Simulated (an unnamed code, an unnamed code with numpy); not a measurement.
# BAs under uniaxial strain along [110], part 2 of 2

How do the gap, the valleys and the masses of BAs change under stress along [110]? The cell was relaxed beforehand at this level; its volume lies 0.3 % over that of the starting entry.

unnamed code; DFT r2SCAN, spin-orbit coupling, plane waves, PAW; PAW set soft_1.

So far, gap (eV): step 4 (band edges, strain +0 %) 1.31; step 6 (strain -0.005) 1.27; step 8 (strain 0.005) 1.26; step 10 (strain -0.01) 1.22; step 12 (strain 0.01) 1.21.

## (14) Band edges, strain -1.5 %

input.yaml reads:

```yaml
crystal:
  lattice:
    - [-0.0182415621, 2.3735872293, 2.3993650056]
    - [2.3735872293, -0.0182415621, 2.3993650056]
    - [2.3553456672, 2.3553456672, 0.0]
  atoms:
    - { symbol: B, position: [0.0006419554, 0.0006419554, -0.0006419554] }
    - { symbol: As, position: [0.7493580446, 0.7493580446, 0.7506419554] }
kpoints:
  mp_grid: { grid: [8, 8, 8] }
hamiltonian:
  xc: r2scan
  pseudopotentials: { kind: paw_fr, paw: { folder: soft_1 } }
scf:
  occupations: { method: gaussian, width: 0.01 }
  n_extra_bands: 16
output:
  eigenvalues: true
  eigenstates:
    kpoints:
      - [0.000663542, 0.397677467, 0.398341009]
      - [0.000640316, 0.400699612, 0.401339929]
      - [0.003685687, 0.397654241, 0.401339929]
      - [0.003718509, 0.400732433, 0.398341009]
      - [0.002784098, 0.399798023, 0.402582122]
      - [-0.00148986, 0.399830869, 0.398341009]
      - [0.002807307, 0.401974634, 0.400461565]
      - [-0.001513068, 0.397654259, 0.400461565]
      [... 151 more points cut here ...]
magnetization:
  noncollinear: true
  spin_orbit: true
checkpoint:
  read: start.run
  write: ck
  compress: false
  write_wavefunctions: false
  write_every: 100000
```

Run with:

```sh
> dft run input.yaml --threads 4 --pin off --max-ram 9216MiB --backend cpu --events-out ev --progress --plain --runs-dir out
```

Wall time 38 s (4 threads of Intel Xeon at 2.50GHz (Skylake/Cascade Lake), shared host); peak memory 0.64 GiB; 2.1 min of CPU time.

Principal masses from central differences at 0.008 and 0.03 1/Å; none where several bands meet, where no mass tensor could be fitted or where the gap at the point is too small for a parabola. Band extrema:

| band | point | k1 | k2 | k3 | valleys in the zone | degeneracy | E - E_VBM (eV) | direct gap there (eV) | m1 (m_e) | m2 (m_e) | m3 (m_e) | DOS mass of one valley (m_e) | conductivity mass (m_e) | non-parabolicity (1/eV) |
| --- | --- | --- | --- | --- | --- | --- | --- | --- | --- | --- | --- | --- | --- | --- |
| conduction | Γ-X | 7.00e-4 | 0.3977 | 0.3983 | 4 | 2 | 1.173 | 5.37 | 0.208 | 0.209 | 1.06 | 0.359 | 0.285 | - |
| conduction | Γ-X | 0.4038 | 0.4038 | 0 | 2 | 2 | 1.3 | 5.357 | 0.173 | 0.266 | 1.2 | 0.381 | 0.29 | - |
| valence | Γ | 0 | 0 | 0 | 1 | 2 | 0 | 3.116 | 0.13 | 0.219 | 0.676 | 0.268 | 0.218 | - |

The gap is 1.173 eV, -133 meV against the first member of the series.

## (15) Cell, strain +1.5 %

The cell differs from the one that the last finished run ended in (a 3.375 → 3.388 Å, b 3.375 → 3.388 Å, c 3.331 → 3.432 Å, α 60.4 → 59.6°, β 60.4 → 59.6°, γ 60.1 → 59.9°).

input.yaml, the sections that differ from step 14:

```yaml
crystal:
  lattice:
    - [0.0182415621, 2.4088405213, 2.383062745]
    - [2.4088405213, 0.0182415621, 2.383062745]
    - [2.4270820834, 2.4270820834, 0.0]
  atoms:
    - { symbol: B, position: [0.0, 0.0, 0.0] }
    - { symbol: As, position: [0.75, 0.75, 0.75] }
scf:
  occupations: { method: gaussian, width: 0.02 }
output:
  forces: true
  stress: true
  eigenvalues: true
relax:
  adjacent_minimum: "off"
  f_tol: 0.001
  max_steps: 60
# kpoints, hamiltonian, magnetization: as in step 14
# checkpoint: removed
```

Run time: 93 s. Hardware: 4 threads; peak memory 0.64 GiB.

With a free strain of -0.03 % and -0.34 %, built into this cell, the stress on the free axes is gone.

## (16) Band edges, strain +1.5 %

input.yaml reads:

```yaml
crystal:
  lattice:
    - [0.0182415621, 2.4088405213, 2.383062745]
    - [2.4088405213, 0.0182415621, 2.383062745]
    - [2.4270820834, 2.4270820834, 0.0]
  atoms:
    - { symbol: B, position: [-0.0005913399, -0.0005913399, 0.0005913399] }
    - { symbol: As, position: [0.7505913399, 0.7505913399, 0.7494086601] }
kpoints:
  mp_grid: { grid: [8, 8, 8] }
hamiltonian:
  xc: r2scan
  pseudopotentials: { kind: paw_fr, paw: { folder: soft_1 } }
scf:
  occupations: { method: gaussian, width: 0.01 }
  n_extra_bands: 16
output:
  eigenvalues: true
  eigenstates:
    kpoints:
      - [-0.000664764, 0.396990499, 0.396325735]
      - [-0.000641538, 0.40005753, 0.399415992]
      - [0.002402267, 0.397013725, 0.399415992]
      - [0.002369446, 0.400024709, 0.396325735]
      - [0.001520378, 0.399175641, 0.400696018]
      - [-0.002817059, 0.399142794, 0.396325735]
      - [0.00149717, 0.401304728, 0.398510877]
      - [-0.002793851, 0.397013707, 0.398510877]
      [... 151 more points cut here ...]
magnetization:
  noncollinear: true
  spin_orbit: true
checkpoint:
  read: start.run
  write: ck
  compress: false
  write_wavefunctions: false
  write_every: 100000
```

The job ended after 42 s (4 threads; peak memory 0.65 GiB).

Principal masses from central differences at 0.008 and 0.03 1/Å; none where several bands meet, where no mass tensor could be fitted or where the gap at the point is too small for a parabola. Band extrema:

| band | point | k1 | k2 | k3 | valleys in the zone | degeneracy | E - E_VBM (eV) | direct gap there (eV) | m1 (m_e) | m2 (m_e) | m3 (m_e) | DOS mass of one valley (m_e) | conductivity mass (m_e) | non-parabolicity (1/eV) |
| --- | --- | --- | --- | --- | --- | --- | --- | --- | --- | --- | --- | --- | --- | --- |
| conduction | Γ-X | -7.00e-4 | 0.397 | 0.3963 | 4 | 2 | 1.317 | 5.328 | 0.208 | 0.21 | 1.07 | 0.36 | 0.286 | - |
| conduction | Γ-X | 0.4018 | 0.4018 | 0 | 2 | 2 | 1.152 | 5.227 | 0.18 | 0.258 | 1.14 | 0.375 | 0.291 | - |
| valence | Γ | 0 | 0 | 0 | 1 | 2 | 0 | 3.132 | 0.186 | 0.213 | 0.256 | 0.217 | 0.215 | - |

The gap is 1.152 eV, -155 meV against the first member of the series.

## (17) Cell, strain -2 %

The cell differs from the one that the last finished run ended in (a 3.388 → 3.373 Å, b 3.388 → 3.373 Å, c 3.432 → 3.314 Å, α 59.6 → 60.6°, β 59.6 → 60.6°, γ 59.9 → 60.2°).

input.yaml, the sections that differ from step 16:

```yaml
crystal:
  lattice:
    - [-0.0243220828, 2.3677116806, 2.4020820491]
    - [2.3677116806, -0.0243220828, 2.4020820491]
    - [2.3433895978, 2.3433895978, 0.0]
  atoms:
    - { symbol: B, position: [0.0, 0.0, 0.0] }
    - { symbol: As, position: [0.75, 0.75, 0.75] }
scf:
  occupations: { method: gaussian, width: 0.02 }
output:
  forces: true
  stress: true
  eigenvalues: true
relax:
  adjacent_minimum: "off"
  f_tol: 0.001
  max_steps: 60
# kpoints, hamiltonian, magnetization: as in step 16
# checkpoint: removed
```

The job ended after 78 s (4 threads; peak memory 0.64 GiB).

With a free strain of +0.03 % and +0.46 %, built into this cell, the stress on the free axes is gone.

## (18) Band edges, strain -2 %

input.yaml reads:

```yaml
crystal:
  lattice:
    - [-0.0243220828, 2.3677116806, 2.4020820491]
    - [2.3677116806, -0.0243220828, 2.4020820491]
    - [2.3433895978, 2.3433895978, 0.0]
  atoms:
    - { symbol: B, position: [0.0008672343, 0.0008672343, -0.0008672343] }
    - { symbol: As, position: [0.7491327657, 0.7491327657, 0.7508672343] }
kpoints:
  mp_grid: { grid: [8, 8, 8] }
hamiltonian:
  xc: r2scan
  pseudopotentials: { kind: paw_fr, paw: { folder: soft_1 } }
scf:
  occupations: { method: gaussian, width: 0.01 }
  n_extra_bands: 16
output:
  eigenvalues: true
  eigenstates:
    kpoints:
      - [0.000884324, 0.397822683, 0.398707007]
      - [0.000853356, 0.400837347, 0.401690703]
      - [0.003898988, 0.397791715, 0.401690703]
      - [0.00394275, 0.400881109, 0.398707007]
      - [0.002994116, 0.399932475, 0.402926591]
      - [-0.001269263, 0.39997627, 0.398707007]
      - [0.00302506, 0.402117006, 0.400816799]
      - [-0.001300207, 0.397791739, 0.400816799]
      [... 151 more points cut here ...]
magnetization:
  noncollinear: true
  spin_orbit: true
checkpoint:
  read: start.run
  write: ck
  compress: false
  write_wavefunctions: false
  write_every: 100000
```

Wall time 37 s (4 threads); peak memory 0.64 GiB; 2 min of CPU time.

Principal masses from central differences at 0.008 and 0.03 1/Å; none where several bands meet, where no mass tensor could be fitted or where the gap at the point is too small for a parabola. Band extrema:

| band | point | k1 | k2 | k3 | valleys in the zone | degeneracy | E - E_VBM (eV) | direct gap there (eV) | m1 (m_e) | m2 (m_e) | m3 (m_e) | DOS mass of one valley (m_e) | conductivity mass (m_e) | non-parabolicity (1/eV) |
| --- | --- | --- | --- | --- | --- | --- | --- | --- | --- | --- | --- | --- | --- | --- |
| conduction | Γ-X | 9.00e-4 | 0.3978 | 0.3987 | 4 | 2 | 1.121 | 5.375 | 0.207 | 0.21 | 1.06 | 0.358 | 0.285 | - |
| conduction | Γ-X | 0.41 | 0.41 | 0 | 2 | 2 | 1.278 | 5.346 | 0.163 | 0.302 | 1.35 | 0.404 | 0.294 | - |
| valence | Γ | 0 | 0 | 0 | 1 | 2 | 0 | 3.049 | 0.126 | 0.22 | 0.808 | 0.282 | 0.219 | - |

The gap is 1.121 eV, -186 meV against the first member of the series.

## (19) Cell, strain +2 %

The cell differs from the one that the last finished run ended in (a 3.373 → 3.391 Å, b 3.373 → 3.391 Å, c 3.314 → 3.449 Å, α 60.6 → 59.4°, β 60.6 → 59.4°, γ 60.2 → 59.8°).

input.yaml, the sections that differ from step 18:

```yaml
crystal:
  lattice:
    - [0.0243220828, 2.41471607, 2.3803457015]
    - [2.41471607, 0.0243220828, 2.3803457015]
    - [2.4390381528, 2.4390381528, 0.0]
  atoms:
    - { symbol: B, position: [0.0, 0.0, 0.0] }
    - { symbol: As, position: [0.75, 0.75, 0.75] }
scf:
  occupations: { method: gaussian, width: 0.02 }
output:
  forces: true
  stress: true
  eigenvalues: true
relax:
  adjacent_minimum: "off"
  f_tol: 0.001
  max_steps: 60
# kpoints, hamiltonian, magnetization: as in step 18
# checkpoint: removed
```

It took 88 s on 4 threads; peak memory 0.65 GiB; 4.1 min of CPU time.

With a free strain of -0.03 % and -0.46 %, built into this cell, the stress on the free axes is gone.

## (20) Band edges, strain +2 %

input.yaml reads:

```yaml
crystal:
  lattice:
    - [0.0243220828, 2.41471607, 2.3803457015]
    - [2.41471607, 0.0243220828, 2.3803457015]
    - [2.4390381528, 2.4390381528, 0.0]
  atoms:
    - { symbol: B, position: [-0.0007773463, -0.0007773463, 0.0007773463] }
    - { symbol: As, position: [0.7507773463, 0.7507773463, 0.7492226537] }
kpoints:
  mp_grid: { grid: [8, 8, 8] }
hamiltonian:
  xc: r2scan
  pseudopotentials: { kind: paw_fr, paw: { folder: soft_1 } }
scf:
  occupations: { method: gaussian, width: 0.01 }
  n_extra_bands: 16
output:
  eigenvalues: true
  eigenstates:
    kpoints:
      - [-0.000886494, 0.396903387, 0.396016893]
      - [-0.000855526, 0.399977899, 0.399122373]
      - [0.002188018, 0.396934355, 0.399122373]
      - [0.002144256, 0.399934138, 0.396016893]
      - [0.001309412, 0.399099293, 0.400408705]
      - [-0.003038605, 0.399055498, 0.396016893]
      - [0.001278467, 0.40122046, 0.398212799]
      - [-0.003007661, 0.396934332, 0.398212799]
      [... 151 more points cut here ...]
magnetization:
  noncollinear: true
  spin_orbit: true
checkpoint:
  read: start.run
  write: ck
  compress: false
  write_wavefunctions: false
  write_every: 100000
```

It took 40 s on 4 threads; peak memory 0.65 GiB; 2.2 min of CPU time.

Principal masses from central differences at 0.008 and 0.03 1/Å; none where several bands meet, where no mass tensor could be fitted or where the gap at the point is too small for a parabola. Band extrema:

| band | point | k1 | k2 | k3 | valleys in the zone | degeneracy | E - E_VBM (eV) | direct gap there (eV) | m1 (m_e) | m2 (m_e) | m3 (m_e) | DOS mass of one valley (m_e) | conductivity mass (m_e) | non-parabolicity (1/eV) |
| --- | --- | --- | --- | --- | --- | --- | --- | --- | --- | --- | --- | --- | --- | --- |
| conduction | Γ-X | -9.00e-4 | 0.3969 | 0.396 | 4 | 2 | 1.321 | 5.318 | 0.208 | 0.21 | 1.07 | 0.361 | 0.286 | - |
| conduction | Γ-X | 0.4046 | 0.4046 | 0 | 2 | 2 | 1.094 | 5.172 | 0.173 | 0.279 | 1.21 | 0.389 | 0.295 | - |
| valence | Γ | 0 | 0 | 0 | 1 | 2 | 0 | 3.086 | 0.194 | 0.211 | 0.238 | 0.214 | 0.213 | - |

The gap is 1.094 eV, -213 meV against the first member of the series.

## (21) The series

This step: DFT r2SCAN, spin-orbit coupling, plane waves, PAW; PAW set soft_1 (unnamed code with numpy post-processing).

Strain along 110 imposed, the two axes across it free; first free axis [1-10], second 001. Series, by row:

| imposed strain | strain of the first free axis | strain of the second free axis | pressure (GPa) | volume (Å³/atom) | gap (eV) | VBM | CBM | electron conductivity mass (m_e) | hole conductivity mass (m_e) | next valence level below the top (eV) | next conduction valley above the bottom (eV) |
| --- | --- | --- | --- | --- | --- | --- | --- | --- | --- | --- | --- |
| -0.02 | 3.40e-4 | 0.00455 | 2.27 | 13.46 | 1.121 | Γ | Γ-X (0,0.4,0.4) | 0.285 | 0.219 | 0.1715 | 0.1569 |
| -0.015 | 2.60e-4 | 0.00341 | 1.68 | 13.52 | 1.173 | Γ | Γ-X (0,0.4,0.4) | 0.285 | 0.218 | 0.1223 | 0.1266 |
| -0.01 | 1.70e-4 | 0.00227 | 1.1 | 13.57 | 1.222 | Γ | Γ-X (0,0.4,0.4) | 0.285 | 0.217 | 0.0769 | 0.0897 |
| -0.005 | 9.00e-5 | 0.00114 | 0.54 | 13.62 | 1.267 | Γ | Γ-X (0,0.4,0.4) | 0.285 | - | 0.036 | 0.0472 |
| 0 | 0 | 0 | 0 | 13.67 | 1.306 | Γ | Γ-X (0,0.4,0.4) | 0.285 | 0.29 | - | - |
| 0.005 | -9.00e-5 | -0.00114 | -0.52 | 13.72 | 1.258 | Γ | Γ-X (0.4,0.4,0) | 0.286 | - | 0.031 | 0.0515 |
| 0.01 | -1.70e-4 | -0.00227 | -1.03 | 13.78 | 1.207 | Γ | Γ-X (0.4,0.4,0) | 0.288 | 0.216 | 0.0573 | 0.1067 |
| 0.015 | -2.60e-4 | -0.00341 | -1.53 | 13.83 | 1.152 | Γ | Γ-X (0.4,0.4,0) | 0.291 | 0.215 | 0.0798 | 0.1655 |
| 0.02 | -3.40e-4 | -0.00455 | -2.01 | 13.88 | 1.094 | Γ | Γ-X (0.4,0.4,0) | 0.295 | 0.213 | 0.0995 | 0.2274 |

## (22) Results

| Property | Result |
| --- | --- |
| strain -2 % | gap 1.121 eV, electron conductivity mass 0.285 mₑ |
| strain -1.5 % | gap 1.173 eV, electron conductivity mass 0.285 mₑ |
| strain -1 % | gap 1.222 eV, electron conductivity mass 0.285 mₑ |
| strain -0.5 % | gap 1.267 eV, electron conductivity mass 0.285 mₑ |
| strain +0 % | gap 1.306 eV, electron conductivity mass 0.285 mₑ |
| strain +0.5 % | gap 1.258 eV, electron conductivity mass 0.286 mₑ |
| strain +1 % | gap 1.207 eV, electron conductivity mass 0.288 mₑ |
| strain +1.5 % | gap 1.152 eV, electron conductivity mass 0.291 mₑ |
| strain +2 % | gap 1.094 eV, electron conductivity mass 0.295 mₑ |

What this shows: Under compression the gap changes by -93 meV for each per cent of compression (line through 5 points, worst residual 5 meV). Under tension the gap changes by -106 meV for each per cent of tension (line through 5 points, worst residual 3 meV). At small strain [1-10] responds with -0.02 times the imposed strain, and [001] with -0.23 times. The strain splits the valence top: the next level lies 77 meV below it at -1 % and 57 meV below it at +1 %. The structure type is kept, and no dislocations or phase changes relieve the strain. Valleys keep the names that they have in the unstrained crystal. The electron mass in the table averages three directions; which valleys are lowest decides the masses in and across the plane. Masses in the series are curvatures where the edge is a single band and thermal averages where it is degenerate or crowded, so they are not all alike in kind. Semilocal functionals usually give gaps that are too small, and light masses that are too light along with them. Principal masses come from a fit over all directions and scatter against single directions by up to about 15 % where the bands are not parabolic. The PAW files were made for PBE, whichever functional acts on the valence electrons.

[Launcher and loader lines and one remark on files are left out of these logs.]

[Logs are printed without paths, hosts, clocks, repeated set-up lines and the standing remarks that a program may print on its own settings, such as how far it seeks lower states.]

[Hosts, paths, dates, database ids (printed as entryN), source tags and the programs' standing remarks are cut or masked in the printed files.]
